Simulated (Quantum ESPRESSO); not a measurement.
# BeS: pressure against volume, fitted and tested on a withheld row

The database entry behind the starting cell differs from later determinations by our own check (0.1 to 0.3 % short, probably kX units), so it need not match the best structure at ambient conditions.

System: BeS, 1 Be and 1 S in the cell, space group F-43m. From the study “BeS (F-43m): a volume series of phonon spectra”.

Method: DFT PBE+D3(BJ), scalar-relativistic, plane waves, GBRV ultrasoft pseudopotentials (Quantum ESPRESSO 7.5). Settings shared by all rows: cutoff 45 Ry, 8×8×8 k-mesh, fixed occupations, SCF threshold 1.00e-12 Ry. The q-mesh is coarse, and the expansion can converge slowly with it.

Each row is one run; the cell is scaled evenly and the fractional positions agree within 0.0002.

Results; the value marked ? is withheld (times on 8 MPI ranks of Arm Neoverse V1, shared host):

```csv
volume (Å³/atom),pressure (GPa),time
13.554,3.221,2.3 s
13.764,1.550,2.4 s
13.974,-0.007,2.4 s
14.183,-1.455,2.4 s
14.393,?,2.3 s
14.672,-4.457,2.4 s
```

Q: Fit the rows given and predict the pressure at volume = 14.393 Å³/atom.

**Law.** The bulk modulus is B = −dP/d ln V, and it changes with volume, so the pressure is fitted as a parabola in u = ln(V/14.183). In symbols, P = c0 + c1 u + c2 u², with pressure in GPa.

**Fit.** Least squares on 5 rows gives c0 = -1.45504, c1 = -94.7648 and c2 = 183.082.

```csv
volume (Å³/atom),u,computed,fit,computed − fit
13.554,-0.045362,3.221,3.2205,0.0005
13.764,-0.029988,1.550,1.5514,-0.0014
13.974,-0.014846,-0.007,-0.0078,0.0008
14.183,0,-1.455,-1.4550,0.0000
14.672,0.033897,-4.457,-4.4569,-0.0001
```

At V = 14.183, where u = 0, the slope gives B = −dP/d ln V = 94.8 GPa. The fit crosses zero pressure at u = -0.0149, V = 13.97 Å³/atom.

**Prediction.** At volume = 14.393 Å³/atom, u = 0.014698, so the law predicts -2.8083 GPa. The computed value is -2.803 GPa, 0.0053 above the prediction (0.2 % of it). The row lies between fitted rows, so this is an interpolation. The miss is 7 times the rms residual of the fit, 0.0008.

[Logs are printed without paths, hosts, clocks, repeated set-up lines and the standing remarks that a program may print on its own settings, such as how far it seeks lower states.]

[Hosts, paths, dates, database ids (printed as entryN), source tags and the programs' standing remarks are cut or masked in the printed files.]

[A step with changed settings may run another functional than the one named; its input shows which.]
